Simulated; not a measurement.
# GaP (F-43m): phonons and vibrational spectra, part 2 of 4

Aim: the vibrations of GaP (F-43m), their spectra, and whether the structure is stable.

DFT PBE, scalar-relativistic, plane waves, PAW; PAW set soft_1.

So far, gap on the k-mesh (eV): step 2 (bringing the structure to rest) 1.58; step 3 (relaxing to small forces for the phonons, k-mesh 8×8×8) 1.58. The relaxed cell has a = 5.507 Å (conventional setting).

## (4) A first phonon run

The phonons are first tried on the mesh that the gap suggested.

File input.yaml:

```yaml
crystal:
  lattice:
    - [0.0, 2.7532599317, 2.7532599317]
    - [2.7532599317, 0.0, 2.7532599317]
    - [2.7532599317, 2.7532599317, 0.0]
  atoms:
    - { symbol: Ga, position: [0.0, 0.0, 0.0] }
    - { symbol: P, position: [0.25, 0.25, 0.25] }
kpoints:
  mp_grid: { grid: [8, 8, 8] }
hamiltonian:
  xc: pbe
  pseudopotentials: { kind: paw, paw: { folder: soft_1 } }
scf:
  occupations: { method: fixed }
output:
  eigenvalues: true
phonons:
  method: dfpt
  dielectric: true
  rigid_motions: translations
```

Launch:

```
dft run input.yaml --threads 4 --pin off --max-ram 10240MiB --backend cpu --events-out ev --progress --plain --runs-dir out
```

Numbers of over 12 decimals in the logs are rounded to 6 here.

What it wrote:

```text
[...]
Crystal: 2 atoms, lattice volume = 41.742 Å³
Basis set: ecut = 420 eV, 869 PW (Γ), exchange–correlation on 54×54×54 points (8 copies of the dense FFT grid, shifted against one another)
Bands: 13, of which v1, the nominal top of the filled ones, is band 9 counted from 1 (8 counted from 0)
Symmetry: 24 space group operations
k-points: 95 of 512 (irreducible under 4 space group operations, time reversal used)
[...]
optical modes at Γ + LO–TO along q̂ = [1.0000, 0.0000, 0.0000]:
      ω (cm⁻¹)  modes    IR ((D/Å)²/amu)
[...]
optical modes at Γ + LO–TO along q̂ = [0.0000, 1.0000, 0.0000]:
      ω (cm⁻¹)  modes    IR ((D/Å)²/amu)
        344.71      2            10.3768
        379.19      1             5.1884
  optical modes at Γ + LO–TO along q̂ = [0.0000, 0.0000, 1.0000]:
      ω (cm⁻¹)  modes    IR ((D/Å)²/amu)
        344.71      2            10.3768
        379.19      1             5.1884
[key lines of the parts left out:]
SCF converged after 8 iterations
Free energy (F): -4539.562553 eV
Fermi energy:    6.691831 eV
```

Wall time 9.7 s (4 threads of Intel Xeon Platinum 8488C (Sapphire Rapids), shared host); peak memory 0.59 GiB; 34 s of CPU time.

Numbers from this step:

```yaml
sum_rule_residual_before_enforcement: 1.40e-4 eV/Å²
miss_of_the_charge_sum_rule: 5.29e-4 e
estimated_error_of_the_dielectric_tensor: 0.02904
estimated_error_of_the_born_charges: 0.01390 e
point_group: -43m
highest_optical_mode_at_the_zone_centre_no_lo_to_term: 344.7 cm⁻¹
lowest_optical_zone_centre_mode: 344.7 cm⁻¹
mean_high_frequency_dielectric_constant: 10.62
largest_born_charge_third_of_the_trace: 2.196 e
mean_static_dielectric_constant: 12.85
top_of_the_zone_centre_spectrum_with_the_field: 379.2 cm⁻¹
```

The highest optical mode at Γ without the field comes at 344.7 cm⁻¹, but the log warns of the mesh: “the force constants stand on the 8×8×8 k-mesh, whose period is 10.52 times the interband length at k = (0.0000, 0.0000, 0.0000), direct gap 1.578 eV, under 14: take them and everything formed from them as unconverged”.

## (5) Tight relaxation, k-mesh 12×12×12

The k mesh is raised to 12×12×12 since a zone-centre run on the first mesh warned that it was too coarse for the force constants, and the cell is relaxed again on it.

input.yaml, the sections that differ from step 4:

```yaml
kpoints:
  mp_grid: { grid: [12, 12, 12] }
output:
  forces: true
  stress: true
  eigenvalues: true
relax:
  adjacent_minimum: "off"
  f_tol: 0.001
  max_steps: 60
  cell: { stress_tol: 0.01 }
# crystal, hamiltonian, scf: as in step 4
# phonons: removed
```

What it wrote:

```text
[...]
Crystal: 2 atoms, lattice volume = 41.742 Å³
Basis set: ecut = 420 eV, 869 PW (Γ), exchange–correlation on 54×54×54 points (8 copies of the dense FFT grid, shifted against one another)
Bands: 13, of which v1, the nominal top of the filled ones, is band 9 counted from 1 (8 counted from 0)
Symmetry: 24 space group operations
[...]
k-points: 72 of 1728 (time reversal used)
[...]
k-point 71: bands = [... 5 lower, -2.6672, 0.2760, 3.2593, 3.4170, 11.3851, 11.4205, 12.7038, 12.8426]
--- Relaxed structure (1 steps of the walk, 1 accepted, 1 SCFs on fresh bases) ---
[...]
cell:  # Å, volume = 41.7418 Å³
    - [0.0, 2.7532599317, 2.7532599317]
    - [2.7532599317, 0.0, 2.7532599317]
    - [2.7532599317, 2.7532599317, 0.0]
  atoms:
    - { symbol: Ga, position: [0.0, 0.0, 0.0] }
    - { symbol: P, position: [0.250000, 0.250000, 0.250000] }
[key lines of the parts left out:]
SCF converged after 7 iterations
Free energy (F): -4539.564940 eV
Fermi energy:    6.690326 eV
P = ⅓ Tr σ = 0.0065 GPa (0.065 kbar)
```

The job ended after 1.9 s (4 threads; peak memory 0.42 GiB; 6.6 s of CPU time).

Little changed from the start: no atom moved by 0.005 Å and no cell edge by 0.1 %.

Numbers from this step:

```yaml
pressure: 0.006546 GPa
```

The forces vanish by symmetry and the pressure is 0.007 GPa, within the tolerances set. The cell now holds 20.87 Å³/atom.

## (6) Modes at Γ

The zone centre comes first: it holds the modes that light can see, as far as symmetry allows. The response to a homogeneous field gives the Born charges and the dielectric tensor.

input.yaml, as its differences from that of step 5:

```diff
@@ -16,9 +16,6 @@
 output:
-  forces: true
-  stress: true
   eigenvalues: true
-relax:
-  adjacent_minimum: "off"
-  f_tol: 0.001
-  max_steps: 60
-  cell: { stress_tol: 0.01 }
+phonons:
+  method: dfpt
+  dielectric: true
+  rigid_motions: translations
```

What it wrote:

```text
[...]
Crystal: 2 atoms, lattice volume = 41.742 Å³
Basis set: ecut = 420 eV, 869 PW (Γ), exchange–correlation on 54×54×54 points (8 copies of the dense FFT grid, shifted against one another)
Bands: 13, of which v1, the nominal top of the filled ones, is band 9 counted from 1 (8 counted from 0)
Symmetry: 24 space group operations
k-points: 280 of 1728 (irreducible under 4 space group operations, time reversal used)
[...]
SCF iter   1: F=—  HF=-4539.704176 eV  |F-HF|=—  |Δ(HF+E_count)|=         —  Δρ=4.52e-2  dr2=6.80e-1  ethr=3.10e-3  ⟨swp⟩=5.0  Hψ=19634  notcnv=0  defer=522
[...]
SCF iter   8: F=-4539.564940 eV  HF=-4539.564940 eV  |F-HF|=3.09e-11  |Δ(HF+E_count)|=   2.25e-8  Δρ=2.36e-7  dr2=1.48e-11  ethr=1.00e-12  ⟨swp⟩=8.1  Hψ=29095  notcnv=0
SCF 1 converged in 8 iterations: F = -4539.564940 eV  dr2 = 1.48e-11
[...]
NSCF: frozen V_eff on 1 k-points
[...]
Bands: 10, of which v1, the nominal top of the filled ones, is band 9 counted from 1 (8 counted from 0)
k-points: 182 of 1728 (irreducible under 6 space group operations, time reversal used)
[...]
Eigensolver: Dense (182 Hₖ)
SCF iter   1: F=—  HF=-4539.564229 eV  |F-HF|=—  |Δ(HF+E_count)|=         —  Δρ=2.01e-4  dr2=6.57e-6  ethr=1.00e-1
[...]
SCF iter   4: F=-4539.564228 eV  HF=-4539.564228 eV  |F-HF|=6.95e-9  |Δ(HF+E_count)|=   7.66e-7  Δρ=5.85e-6  dr2=1.11e-8  ethr=3.40e-9
SCF 1 converged in 4 iterations: F = -4539.564228 eV  dr2 = 1.11e-8
[...]
SCF converged after 8 iterations
Free energy (F): -4539.564940 eV
[...]
Internal energy: -4539.564940 eV  (E = F + TS)
E sigma→0 (E₀):  -4539.564940 eV
Fermi energy:    6.690324 eV
[...]
--- Band table (eV; the first three rows and the last of 280) ---
  k-point 0: bands = [... 5 lower, -5.5743, 6.6903, 6.6903, 6.6903, 8.2684, 10.5840, 10.5840, 10.5840]
  k-point 1: bands = [... 5 lower, -5.4873, 5.7805, 6.5856, 6.5856, 8.8024, 10.7467, 10.7467, 10.7569]
  k-point 2: bands = [... 5 lower, -5.2323, 4.3270, 6.3369, 6.3369, 8.9688, 11.1127, 11.1127, 11.6106]
  k-point 279: bands = [... 5 lower, -2.6672, 0.2760, 3.2593, 3.4170, 11.3850, 11.4205, 12.7038, 12.8426]
[...]
ASR residual: 1.305e-4 → 0.000e0 eV/Å²; symmetrization residual: 1.097e-6 eV/Å²
  ASR residual per site (eV/Å²): 1.31e-4 7.59e-5
  Γ frequencies (cm⁻¹): 0.00 0.00 0.00 344.61 344.61 344.61
  ε∞ (high-frequency dielectric tensor):
       10.618981    -0.000000     0.000000
       -0.000000    10.618981     0.000000
        0.000000     0.000000    10.618981
  ε⁰ (static dielectric tensor: ions relaxed, cell fixed):
       12.851300     0.000000     0.000000
        0.000000    12.851300     0.000000
        0.000000     0.000000    12.851300
  ε⁰ − ε∞ (ionic part):
        2.232319     0.000000     0.000000
        0.000000     2.232319     0.000000
        0.000000     0.000000     2.232319
[...]
Born effective charges Z* (e; rows j = field, columns β = displacement):
    site 0:
         2.19611    0.00000   -0.00000
         0.00000    2.19611    0.00000
         0.00000    0.00000    2.19611
    site 1:
        -2.19611   -0.00000    0.00000
        -0.00000   -2.19611   -0.00000
        -0.00000   -0.00000   -2.19611
  Z* charge neutrality: 2.376e-4 e pre-enforcement
  solved inside a basis spanned on kpoints, on 12×12×12 k-points, its susceptibility summed on 16×16×16: ε∞ is read to err by 3.2e-2, Z* by 1.4e-2 e (field_mesh: kpoints solves on kpoints); Z* is corrected for what the basis lacks
  optical modes at Γ without the LO–TO term, one row a degenerate level:
      ω (cm⁻¹)  modes    IR ((D/Å)²/amu)
        344.61      3            15.5646
  optical modes at Γ + LO–TO along q̂ = [1.0000, 0.0000, 0.0000]:
      ω (cm⁻¹)  modes    IR ((D/Å)²/amu)
        344.61      2            10.3764
        379.10      1             5.1882
  optical modes at Γ + LO–TO along q̂ = [0.0000, 1.0000, 0.0000]:
      ω (cm⁻¹)  modes    IR ((D/Å)²/amu)
        344.61      2            10.3764
        379.10      1             5.1882
  optical modes at Γ + LO–TO along q̂ = [0.0000, 0.0000, 1.0000]:
      ω (cm⁻¹)  modes    IR ((D/Å)²/amu)
        344.61      2            10.3764
        379.10      1             5.1882
```

Wall time 22 s (4 threads); peak memory 0.87 GiB.

This step gave:

```
sum-rule residual before enforcement                    : 1.31e-4 eV/Å²
miss of the charge sum rule                             : 2.38e-4 e
estimated error of the dielectric tensor                : 0.03204
estimated error of the Born charges                     : 0.01363 e
highest optical mode at the zone centre (no LO-TO term) : 344.6 cm⁻¹
lowest optical zone-centre mode                         : 344.6 cm⁻¹
top of the zone-centre spectrum with the field          : 379.1 cm⁻¹
```

Without the LO-TO term. Patterns of degenerate modes are one choice out of their space. Modes at Γ, with each element's share of the kinetic energy:

| mode | frequency (cm⁻¹) | symmetry | Ga % | P % |
| --- | --- | --- | --- | --- |
| 1 | 0.0 | acoustic | 69 | 31 |
| 2 | 0.0 | acoustic | 69 | 31 |
| 3 | 0.0 | acoustic | 69 | 31 |
| 4 | 344.6 | T2 | 31 | 69 |
| 5 | 344.6 | T2 | 31 | 69 |
| 6 | 344.6 | T2 | 31 | 69 |

Displacements in mode 6 (344.6 cm⁻¹), the largest set to 1:
```
Ga1  0.00 -0.44 -0.06
P2   0.00  1.00  0.14
```

Optical modes at the zone centre, without and with the macroscopic field of the longitudinal modes; each column is sorted by frequency, so a row need not hold one and the same mode. Modes with and without the field, by row:

| rank among optical modes | no field (cm⁻¹) | q along (1, 0, 0) (cm⁻¹) |
| --- | --- | --- |
| 1 | 344.6 | 344.6 |
| 2 | 344.6 | 344.6 |
| 3 | 344.6 | 379.1 |

Born charge (rows field, columns displacement) (e), principal values of the symmetric part by kind of site:

| atom | atoms with these values | low | middle | high | mean |
| --- | --- | --- | --- | --- | --- |
| Ga1 | 1 | 2.20 | 2.20 | 2.20 | 2.20 |
| P2 | 1 | -2.20 | -2.20 | -2.20 | -2.20 |

In full for P2:

```
-2.20  0.00  0.00
 0.00 -2.20  0.00
 0.00  0.00 -2.20
```

High-frequency dielectric tensor:

```
10.62  0.00  0.00
 0.00 10.62  0.00
 0.00  0.00 10.62
```

Static dielectric tensor (ions relaxed, fixed cell):

```
12.85  0.00  0.00
 0.00 12.85  0.00
 0.00  0.00 12.85
```

Transverse modes. Infrared lines, with heights relative to the strongest:

| position (cm⁻¹) | label | relative intensity |
| --- | --- | --- |
| 345 | T2 | 100 |

Before it was imposed, the acoustic sum rule was missed by 1.3e-4 eV/Å² and the charge sum rule by 2.4e-4 e. Small misses are needed for a sound result but don't prove that mesh and cutoff are converged. Against the first mesh the highest mode moved by -0.1 cm⁻¹. The lowest optical mode is real, 345 cm⁻¹.

The log warns of the k mesh: “the force constants stand on the 12×12×12 k-mesh, whose period is 12.45 times the interband length at k = (0.0000, 0.0000, 0.0000), direct gap 1.578 eV, under 14: take them and everything formed from them as unconverged”.

(Continued in part 3 of 4.)

[Logs are printed without paths, hosts, clocks, repeated set-up lines and the standing remarks that a program may print on its own settings, such as how far it seeks lower states.]

[Hosts, paths, dates, database ids (printed as entryN), source tags and the programs' standing remarks are cut or masked in the printed files.]
